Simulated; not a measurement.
## ZrBrN (layers cut from the bulk crystal): the gap up the ladder of methods

Wanted: a ladder of band gaps for ZrBrN (layers cut from the bulk crystal), from density functionals to G0W0.

Calculated with an electronic-structure code; density functionals, hybrids and G0W0, plane waves, PAW.

## 1. Set-up

The cell holds 6 atoms: 2 Br, 2 Zr and 2 N. Its edges and angles: a = 3.635 Å, b = 3.635 Å, c = 36.300 Å, α = 90.0°, β = 90.0°, γ = 120.0°. It derives from ZrBrN. Vacuum lies along c.

The structure was relaxed with PBE-D3(BJ). At the settings of the band run the largest force is still 0.12 eV/Å. The runs that relaxed it are not among those shown. The default PAW set here is soft_2. Its files were made with PBE. The Coulomb interaction is cut off across the vacuum.

## 2. PBE on the 6×6×1 mesh

Levels along a band path and on the mesh show where this functional puts the band edges.

This step: DFT, PBE, plane waves, PAW.

input.yaml

```yaml
crystal:
  lattice:
    - [3.6348908642, 1.0e-10, 0.0]
    - [-1.8174454322, 3.1479078283, 0.0]
    - [0.0, 0.0, 36.3]
  atoms:
    - { symbol: Br, position: [0.6076301933, 0.3923698067, 0.4095455104] }
    - { symbol: Zr, position: [0.9409635267, 0.0590364733, 0.4642049077] }
    - { symbol: "N", position: [0.27429686, 0.72570314, 0.4761187423] }
    - { symbol: "N", position: [0.9409635267, 0.0590364733, 0.5238812577] }
    - { symbol: Zr, position: [0.27429686, 0.72570314, 0.5357950923] }
    - { symbol: Br, position: [0.6076301933, 0.3923698067, 0.5904544896] }
  periodic: [true, true, false]
kpoints:
  mp_grid: { grid: [6, 6, 1] }
  band_path:
    path:
      - [0, 0, 0]
      - [0.5, 0, 0]
      - [0.3333333333333, 0.3333333333333, 0]
      - [0, 0, 0]
    npoints: 10
hamiltonian:
  xc: pbe
scf:
  occupations: { method: fermi_dirac, width: 0.02 }
  n_extra_bands: 6
output:
  eigenvalues: true
  forces: true
  stress: true
  write_density: true
  write_potential: true
  elf: true
  volumetric_format: npy
```

Command:

```sh
$ dft run input.yaml --threads 4 --pin off --max-ram 17510MiB --backend cpu --events-out ev --progress --plain --runs-dir out
```

Numbers of over 12 decimals in the logs are rounded to 6 here.

Output:

```text
scf.n_extra_bands = 6 over 24 filled bands (N_el = 48.0): the run solves 30 bands
Engine: dft, aarch64-unknown-linux-gnu
Pseudopotentials: kind: paw
Pseudopotential: Br, paw, valence charge 7, recommended cutoff 420 eV (normal), Br.paw
Pseudopotential: Zr, paw, valence charge 12, recommended cutoff 420 eV (normal), Zr.paw
Pseudopotential: N, paw, valence charge 5, recommended cutoff 420 eV (normal), N.paw
Functional definition: PBE
  parameter kappa = 0.804
  parameter beta = 0.066725
  exchange = pbe_x(kappa = kappa, mu = beta*pi^2/3)
  correlation = pbe_c(beta = beta)
Crystal: 6 atoms, lattice volume = 415.356 Å³
Basis set: ecut = 420 eV, 7993 PW (Γ), exchange–correlation on 50×50×486 points (8 copies of the dense FFT grid, shifted against one another)
Bands: 30, of which v1, the nominal top of the filled ones, is band 24 counted from 1 (23 counted from 0)
Symmetry: 12 space group operations
Space group: P-3m1 (ITA 164), of the structure as read, at distance tolerance 7.5e-5 Å
k-points: 7 of 36
Non-local potential: Br, projectors of the file, l = 0: 2, l = 1: 2, l = 2: 2
Non-local potential: Zr, projectors of the file, l = 0: 3, l = 1: 2, l = 2: 2, l = 3: 2
Non-local potential: N, projectors of the file, l = 0: 2, l = 1: 2, l = 2: 1
PAW form: soft (Blöchl's): semilocal exchange-correlation on the pseudo side does not see the compensation charge
PAW one-centre angular grid: Br, 110 points (default); XC on 64 Gauss nodes
PAW one-centre angular grid: Zr, 590 points (default); XC on 64 Gauss nodes
PAW one-centre angular grid: N, 110 points (default); XC on 64 Gauss nodes
Initial density: superposition of atomic densities (neutral atoms: chi_scale 0, normalization atom), corrected by the library's trained network
Initial wavefunctions: pseudopotential atomic-orbital guess
Functional: x = pbe(κ = 0.804, μ = 0.219515), c = pbe(β = 0.066725)
SCF iter   1: F=—  HF=-14711.938044 eV  |F-HF|=—  |Δ(HF+E_count)|=         —  Δρ=1.61e-3  dr2=1.03e-2  ethr=1.77e-3  ⟨swp⟩=14.4  Hψ=1635  notcnv=0
preconditioner: auto → Resta (q_TF=auto, 1.904 Å⁻¹)  ε∞=2.3  [insulator: Δε(μ)=1.663 eV  Ē_g=9.120 eV  σ=0.020 eV  W_gap=1.00  n_scr=22 (ndim 8)  ℏωp=10.3 eV  f_vac=0.718  D(μ)=0.00/eV (n_scr^D=0)  ε∞_Penn≈2.3  vacuum switching on, ρ_ref=6.0e-3 e/Å³]
SCF iter   2: F=—  HF=-14711.941112 eV  |F-HF|=—  |Δ(HF+E_count)|=   3.07e-3  Δρ=8.96e-4  dr2=2.24e-3  ethr=2.14e-5  ⟨swp⟩=4.6  Hψ=608  notcnv=0  defer=12
SCF iter   3: F=—  HF=-14711.942041 eV  |F-HF|=—  |Δ(HF+E_count)|=   9.29e-4  Δρ=4.81e-4  dr2=5.84e-4  ethr=4.67e-6  ⟨swp⟩=3.0  Hψ=376  notcnv=0  defer=12
SCF iter   4: F=—  HF=-14711.942781 eV  |F-HF|=—  |Δ(HF+E_count)|=   7.40e-4  Δρ=2.28e-4  dr2=3.26e-4  ethr=1.22e-6  ⟨swp⟩=2.7  Hψ=405  notcnv=0  defer=12
SCF iter   5: F=—  HF=-14711.943081 eV  |F-HF|=—  |Δ(HF+E_count)|=   3.00e-4  Δρ=5.84e-5  dr2=1.32e-5  ethr=6.79e-7  ⟨swp⟩=3.6  Hψ=385  notcnv=0  defer=12
SCF iter   6: F=—  HF=-14711.943326 eV  |F-HF|=—  |Δ(HF+E_count)|=   2.45e-4  Δρ=1.47e-5  dr2=8.87e-7  ethr=2.75e-8  ⟨swp⟩=3.0  Hψ=423  notcnv=0  defer=12
SCF iter   7: F=-14711.943327 eV  HF=-14711.943327 eV  |F-HF|=2.34e-7  |Δ(HF+E_count)|=   4.33e-7  Δρ=3.17e-6  dr2=7.60e-8  ethr=2.08e-10  ⟨swp⟩=23.9  Hψ=2790  notcnv=0
SCF 1 converged in 7 iterations: F = -14711.943327 eV  dr2 = 7.60e-8
[...]
NSCF: frozen V_eff on 31 k-points
WARN: The input density's exchange-correlation potential varies sharply where the density is thin. Do not read a vacuum level from v_tot or v_xc, or from such a field of the output density. On a cell that repeats whose density bears no net charge and no dipole along the vacuum's axis use v_es (v_loc + v_h of the components); under efield.dipole_correction with no amplitude use v_es + v_field, which holds any external [...]
SCF converged after 7 iterations
Free energy (F): -14711.943327 eV
Harris-Foulkes:  -14711.943327 eV  (|F-HF|=2.34e-7)
Internal energy: -14711.943327 eV  (E = F + TS)
E sigma→0 (E₀):  -14711.943327 eV
Fermi energy:    -5.462997 eV
--- Per-component energies (eV) ---
  E_band       = -976.682044
  E_kinetic    = 1199.172958
  E_local      = -123607.607814  (includes V_loc(G=0)·N_el)
  E_nonlocal   = 386.877128
  E_hartree    = 61005.598543
  E_xc         = -976.316725
  E_vxc        = -746.771456  (∫ρ·V_xc dr)
  E_paw        = -10653.916243  (= ΣΔE_a)
  E_vpaw       = -219.483669  (= ΣTr[D̂ρ^β])
  E_aug_tail   = 0.000248  (compensation charges beyond the density's cutoff)
  E_ewald      = 57934.248578
  E_smearing   = -0.000000  (= −TS)
  E_closure    = -0.000000  (closes the sum)
  Σ components = -14711.943327   (vs F -14711.943327, Δ=0.00e0)
--- Forces (eV/Å), atoms counted from 1 ---
  atom   1  Br    -0.00000000     0.00000000    -0.12233625
  atom   2  Zr    -0.00000000     0.00000000    -0.07787657
  atom   3  N      0.00000000    -0.00000000    -0.01931339
  atom   4  N     -0.00000000     0.00000000     0.01931339
  atom   5  Zr     0.00000000    -0.00000000     0.07787657
  atom   6  Br     0.00000000    -0.00000000     0.12233625
  max |Σ_I F_I| component: 4.63e-17 eV/Å
--- 2D stress c σ (N/m, compression-positive) ---
        2.399722       0.000000       0.000000
       -0.000000       2.399722       0.000000
        0.000000       0.000000       0.000000
  P = ½ c Tr σ = 2.3997 N/m
--- Band table (eV; the first three rows and the last of 7) ---
  k-point 0: bands = [... 20 lower, -6.8903, -6.7755, -6.7755, -6.3031, -3.5780, -3.5780, -2.8946, -2.5294, ... 2 higher]
  k-point 1: bands = [... 20 lower, -7.7309, -7.2485, -6.9909, -6.4280, -3.3897, -3.2852, -2.7630, -2.3384, ... 2 higher]
  k-point 2: bands = [... 20 lower, -7.8176, -7.7355, -7.3524, -6.9264, -3.1053, -2.8065, -2.3862, -2.0423, ... 2 higher]
  k-point 6: bands = [... 20 lower, -8.4939, -7.7460, -7.7460, -6.6584, -4.6092, -3.5028, -1.8599, -1.8599, ... 2 higher]
```

Wall time 5.1 s (4 threads of Arm Neoverse V1, shared host); peak memory 0.79 GiB; 19 s of CPU time.

This step gave:

```
filled bands                    : 24
gap                             : 1.660 eV
valence top at                  : k = (0.033, 0.033, 0.000)
conduction bottom at            : K
least direct gap                : 2.049 eV
cell height                     : 36.3 Å
thickness between outer atoms   : 6.567 Å
ionisation potential (top face) : 6.269 eV
electron affinity (top face)    : 4.609 eV
```

Over mesh and path the gap is 1.660 eV, from k = (0.033, 0.033, 0.000) to k = (0.333, 0.333, 0.000). The least direct gap found is 2.049 eV, at k = (0.333, 0.333, 0.000). On the 6×6×1 mesh alone the same run gives 1.694 eV, so that mesh misses an edge of PBE: 1.694 − 1.660 = +0.034 eV. The program's warnings for this run: xc potential rough in thin density.

## 3. PBE+SOC on the 6×6×1 mesh

This run has two-component orbitals with spin-orbit coupling.

This step: DFT, PBE with spin-orbit coupling, plane waves, PAW.

Changes to input.yaml since step 2:

```diff
@@ -17,7 +17,7 @@
     path:
-      - [0, 0, 0]
-      - [0.5, 0, 0]
-      - [0.3333333333333, 0.3333333333333, 0]
-      - [0, 0, 0]
-    npoints: 10
+      - [0.0, 0.0, 0.0]
+      - [0.5, 0.0, 0.0]
+      - [0.3333333333, 0.3333333333, 0.0]
+      - [0.0333333333, 0.0333333333, 0.0]
+    npoints: 1
 hamiltonian:
@@ -25,4 +25,7 @@
 scf:
-  occupations: { method: fermi_dirac, width: 0.02 }
-  n_extra_bands: 6
+  occupations: { method: fixed }
+  n_extra_bands: 12
+magnetization:
+  noncollinear: true
+  spin_orbit: true
 output:
```

Output:

```text
[...]
non-collinear run that drives no moment, with spin-orbit: no starting moment large enough to seed its density (crystal.atoms[].spin), no starting occupations that ask for one, no magnetisation constraint and no magnetic field, so the semilocal B_xc is pinned to zero
Crystal: 6 atoms, lattice volume = 415.356 Å³
Basis set: ecut = 420 eV, 7993 PW (Γ), exchange–correlation on 50×50×486 points (8 copies of the dense FFT grid, shifted against one another)
Bands: 60, of which v1, the nominal top of the filled ones, is band 48 counted from 1 (47 counted from 0)
Symmetry: 12 space group operations + 12 with time reversal
[...]
k-points: 7 of 36
Projection manifold: j_resolved (fully-relativistic pseudo-atomic orbitals)
[...]
atom   2  Zr    -0.00000000     0.00000000    -0.07339003
  atom   3  N      0.00000000    -0.00000000    -0.02025383
  atom   4  N     -0.00000000     0.00000000     0.02025383
  atom   5  Zr     0.00000000    -0.00000000     0.07339003
  atom   6  Br     0.00000000    -0.00000000     0.12571176
  max |Σ_I F_I| component: 2.78e-17 eV/Å
--- 2D stress c σ (N/m, compression-positive) ---
        2.400275       0.000000       0.000000
        0.000000       2.400275       0.000000
        0.000000       0.000000       0.000000
  P = ½ c Tr σ = 2.4003 N/m
--- Band table (eV; the first three rows and the last of 7) ---
  k-point 0: bands = [... 44 lower, -6.5908, -6.5908, -6.2814, -6.2814, -3.5836, -3.5836, -3.5599, -3.5599, ... 8 higher]
  k-point 1: bands = [... 44 lower, -6.9729, -6.9729, -6.4049, -6.4049, -3.3837, -3.3837, -3.2792, -3.2792, ... 8 higher]
  k-point 2: bands = [... 44 lower, -7.3421, -7.3421, -6.9027, -6.9027, -3.1009, -3.1009, -2.7997, -2.7997, ... 8 higher]
  k-point 6: bands = [... 44 lower, -7.6816, -7.6816, -6.6518, -6.6518, -4.6040, -4.6040, -3.4946, -3.4946, ... 8 higher]
[key lines of the parts left out:]
SCF converged after 9 iterations
Magnetization: |M| = 0.0000 μB,  M = (+0.0000, +0.0000, +0.0000) μB
Free energy (F): -14714.370535 eV
Fermi energy:    -6.281416 eV
```

It took 23 s on 4 threads; peak memory 1.9 GiB; 92 s of CPU time.

This step gave:

| Item | Value |
| --- | --- |
| gap | 1.640 eV |
| valence top at | k = (0.033, 0.033, 0.000) |
| conduction bottom at | K |
| least direct gap | 2.048 eV |
| cell height | 36.3 Å |
| thickness between outer atoms | 6.567 Å |
| ionisation potential (top face) | 6.244 eV |
| electron affinity (top face) | 4.604 eV |

Over mesh and listed points the gap is 1.640 eV, from k = (0.033, 0.033, 0.000) to k = (0.333, 0.333, 0.000). The least direct gap found is 2.048 eV, at k = (0.333, 0.333, 0.000). On the 6×6×1 mesh alone the same run gives 1.677 eV, so that mesh misses an edge of PBE+SOC: 1.677 − 1.640 = +0.037 eV. PBE+SOC against PBE: 1.640 − 1.660 = −0.020 eV, with the same mesh, set of files (read in its fully relativistic form for the spin-orbit run) and cutoff, and both edges at the same k points. The spin-orbit run sees mesh and listed points alone, so its gap is an upper bound: the coupling can move an edge off these points, and the change over the zone, its sign included where it is small, is not known.

## 4. HSE06 on the 6×6×1 mesh

HSE06 mixes in a quarter of exact exchange at short range.

This step: DFT, HSE06, plane waves, PAW.

Changes to input.yaml since step 3:

```diff
@@ -23,16 +23,7 @@
 hamiltonian:
-  xc: pbe
+  xc: hse06
 scf:
   occupations: { method: fixed }
-  n_extra_bands: 12
-magnetization:
-  noncollinear: true
-  spin_orbit: true
+  n_extra_bands: 6
 output:
   eigenvalues: true
-  forces: true
-  stress: true
-  write_density: true
-  write_potential: true
-  elf: true
-  volumetric_format: npy
```

Output:

```text
[...]
davidson cushion auto → on  (no smearing: the cushion is to keep the highest requested band from converging to the state above it; pin scf.eigensolver.cushion to override)
Crystal: 6 atoms, lattice volume = 415.356 Å³
Basis set: ecut = 420 eV, 7993 PW (Γ)
Bands: 30, of which v1, the nominal top of the filled ones, is band 24 counted from 1 (23 counted from 0)
[... 1 set-up line as in the run before ...]
[...]
k-points: 7 of 36
[...]
k-point 0: bands = [... 20 lower, -7.6938, -7.5872, -7.5872, -7.0267, -3.1788, -3.1788, -2.6997, -2.0468, ... 2 higher]
  k-point 1: bands = [... 20 lower, -8.5954, -8.0673, -7.8130, -7.1732, -2.9995, -2.9221, -2.3789, -1.8371, ... 2 higher]
  k-point 2: bands = [... 20 lower, -8.7101, -8.6022, -8.2041, -7.7356, -2.6998, -2.4246, -1.9726, -1.5095, ... 2 higher]
  k-point 6: bands = [... 20 lower, -9.4715, -8.6583, -8.6583, -7.4950, -4.4218, -3.1623, -1.3866, -1.3866, ... 2 higher]
  the weakly bound empty levels are not read free of the cell's end (exact_exchange)
[key lines of the parts left out:]
Free energy (F): -14720.597237 eV
Fermi energy:    -7.026663 eV
```

Run time: 2.2 min. Hardware: 4 threads; peak memory 6.6 GiB.

Numbers from this step:

```
gap                             : 2.576 eV
valence top at                  : k = (0.033, 0.033, 0.000)
conduction bottom at            : K
least direct gap                : 3.073 eV
ionisation potential (top face) : 6.998 eV
electron affinity (top face)    : 4.422 eV
exact-exchange fraction         : 0.25
```

Over mesh and listed points the gap is 2.576 eV, from k = (0.033, 0.033, 0.000) to k = (0.333, 0.333, 0.000). The least direct gap found is 3.073 eV, at k = (0.333, 0.333, 0.000). On the 6×6×1 mesh alone the same run gives 2.605 eV, so that mesh misses an edge of HSE06: 2.605 − 2.576 = +0.029 eV. HSE06 against PBE: 2.576 − 1.660 = +0.916 eV, with the same mesh, files and cutoff, and both edges at the same k points.

## 5. G0W0@PBE, 6×6×1 mesh, 284 empty bands, screening to 45 eV

G0W0 replaces the xc potential by a self-energy built once from the orbitals of the start. Levels are corrected in the window of bands that the input names, at points of the mesh.

This step: G0W0 on PBE, plane waves, PAW.

Changes to input.yaml since step 4:

```diff
@@ -15,15 +15,12 @@
   mp_grid: { grid: [6, 6, 1] }
-  band_path:
-    path:
-      - [0.0, 0.0, 0.0]
-      - [0.5, 0.0, 0.0]
-      - [0.3333333333, 0.3333333333, 0.0]
-      - [0.0333333333, 0.0333333333, 0.0]
-    npoints: 1
 hamiltonian:
-  xc: hse06
+  xc: pbe
 scf:
   occupations: { method: fixed }
-  n_extra_bands: 6
-output:
-  eigenvalues: true
+  convergence: { dr2_threshold: 1.0e-10 }
+gw:
+  n_empty_bands: 284
+  ecut_chi: 45.0
+  qp_bands: [v2, c2]
+  qp_kpoints: band_edges
+  screening: { model: contour_deformation }
```

Output:

```text
[...]
Crystal: 6 atoms, lattice volume = 415.356 Å³
Basis set: ecut = 420 eV, 7993 PW (Γ)
Bands: 30, of which v1, the nominal top of the filled ones, is band 24 counted from 1 (23 counted from 0)
[... 1 set-up line as in the run before ...]
[...]
k-points: 7 of 36
[...]
1    26     -3.2845   -10.8938    -4.3279   -16.4690  0.7787    -2.0070    -2.0372  root
[...]
6    23     -7.7453   -20.3636     3.1648   -16.9004  0.7516    -8.0455    -8.0437  root
     6    24     -6.6577   -21.5266     3.1472   -18.4660  0.7604    -6.5712    -6.5710  root
     6    25     -4.6085   -11.3088    -3.5920   -16.0488  0.7896    -3.4407    -3.4605  root
     6    26     -3.5021   -10.4895    -4.4579   -16.1467  0.7821    -2.2751    -2.3028  root
[key lines of the parts left out:]
SCF converged after 9 iterations
Free energy (F): -14711.943818 eV
Fermi energy:    -6.302484 eV
```

The job ended after 92 s (4 threads; peak memory 1.9 GiB).

Numbers from this step:

```yaml
bands_summed: 308
plane_waves_in_the_screening_matrix: 237
g0w0_gap_over_the_corrected_points: 2.891 eV
k_of_the_valence_top: 0, 0, 0
k_of_the_conduction_bottom: 0.3333, 0.3333, 0
starting_gap_on_the_mesh: 1.694 eV
z_at_the_valence_top: 0.7664
z_at_the_conduction_bottom: 0.7896
least_direct_g0w0_gap_over_the_corrected_points: 3.110 eV
```

Over all 7 irreducible mesh points the G0W0 gap is 2.891 eV, from k = Γ to k = (0.333, 0.333, 0.000). The PBE gap of this run on the mesh is 1.694 eV. The two states that bound the G0W0 gap lie that far apart at the start, so the correction of the gap is 2.891 − 1.694 = +1.197 eV.

## 6. All levels together

Each gap is the least one over the points named; times are wall times on shared hosts, not benchmarks. A G0W0 time includes the run's own self-consistent start. Runs with listed points see these and the mesh alone, so an edge that moves elsewhere is missed. Rows marked * are further runs, not shown as steps, whose inputs differ from the G0W0 step on the same start in the columns given; solver thresholds can differ too.

```csv
level,mesh,"files, cutoff","bands summed, screening",points,gap (eV),valence top,conduction bottom,least direct gap (eV),time
PBE,6×6×1,"soft_2 PAW, 420 eV",-,mesh and path,1.660,"(0.033, 0.033, 0.000)","(0.333, 0.333, 0.000)",2.049,5.1 s
PBE+SOC,6×6×1,"soft_2 PAW, 420 eV",-,mesh and listed points,1.640,"(0.033, 0.033, 0.000)","(0.333, 0.333, 0.000)",2.048,23 s
HSE06,6×6×1,"soft_2 PAW, 420 eV",-,mesh and listed points,2.576,"(0.033, 0.033, 0.000)","(0.333, 0.333, 0.000)",3.073,2.2 min
G0W0@PBE*,6×6×1,"soft_2 PAW, 420 eV","141, 25 eV",all 7 irreducible mesh points,3.066,Γ,"(0.333, 0.333, 0.000)",3.300,36 s
G0W0@PBE,6×6×1,"soft_2 PAW, 420 eV","308, 45 eV",all 7 irreducible mesh points,2.891,Γ,"(0.333, 0.333, 0.000)",3.110,92 s
```

## 7. What came out

| Property | Result |
| --- | --- |
| PBE, over mesh and path | 1.660 eV |
| PBE+SOC, over mesh and listed points | 1.640 eV |
| HSE06, over mesh and listed points | 2.576 eV |
| G0W0@PBE (308 bands, 6×6×1), over all 7 irreducible mesh points | 2.891 eV |
| known limits | finite bands, screening cutoff and k mesh; no spin-orbit coupling in G0W0; screening cutoff under 40 eV in some runs |

**Reading.** The rows run from 1.640 eV (PBE+SOC) to 3.066 eV (G0W0@PBE (141 bands, 6×6×1)). They differ in bands and screening cutoff of G0W0 and the points over which the gap was sought as well as in level, so only pairs that share these are like for like. PBE+SOC against PBE: 1.640 − 1.660 = −0.020 eV, with the same mesh, set of files (read in its fully relativistic form for the spin-orbit run) and cutoff, and both edges at the same k points. The spin-orbit run sees mesh and listed points alone, so its gap is an upper bound: the coupling can move an edge off these points, and the change over the zone, its sign included where it is small, is not known. HSE06 against PBE: 2.576 − 1.660 = +0.916 eV, with the same mesh, files and cutoff, and both edges at the same k points. G0W0@PBE (308 bands, 6×6×1) moves the gap of its own start on the mesh by 2.891 − 1.694 = +1.197 eV, between the same two levels. Over mesh and path, PBE puts the valence top at k = (0.033, 0.033, 0.000), where no G0W0 correction was computed. The G0W0 gap over the whole zone is therefore not known from this run; at its settings it can only be equal to or under the 2.891 eV found, and no correction is carried over from another point. For the start itself the gap is 1.660 eV over mesh and path and 1.694 eV on the mesh of the G0W0 run. What spin-orbit coupling does to the G0W0 levels was not computed, so no sum with the G0W0 gap is formed. For G0W0@PBE: from 141 bands and 25 eV to 308 bands and 45 eV the gap moves by 2.891 − 3.066 = −0.175 eV; bands and screening cutoff rise together, so their parts are not told apart. Two runs can't test a law of convergence, so the limit is not known. The G0W0 runs are scalar-relativistic. No pair of G0W0 runs that differ in the mesh alone is shown (6×6×1 is a supercell whose nearest images lie 22 Å apart), so the error from the mesh is not known here. G0W0 is shown with one set of atomic data (soft_2 PAW), so the error from the files is not known here. A screening cutoff under 40 eV is crude: G0W0@PBE with 141 bands at 25 eV.

[Paths, hosts, dates, memory and timing lines, banners, echoed tables and standing remarks are left out of the program output.]

[Logs are printed without paths, hosts, clocks, repeated set-up lines and the standing remarks that a program may print on its own settings, such as how far it seeks lower states.]

[Runs of the session that timed out or met a known fault of the program may be left out.]

[Cells called generated may have been cut or substituted from an entry of the Crystallography Open Database or the Materials Project.]

[Hosts, paths, dates, database ids (printed as entryN), source tags and the programs' standing remarks are cut or masked in the printed files.]
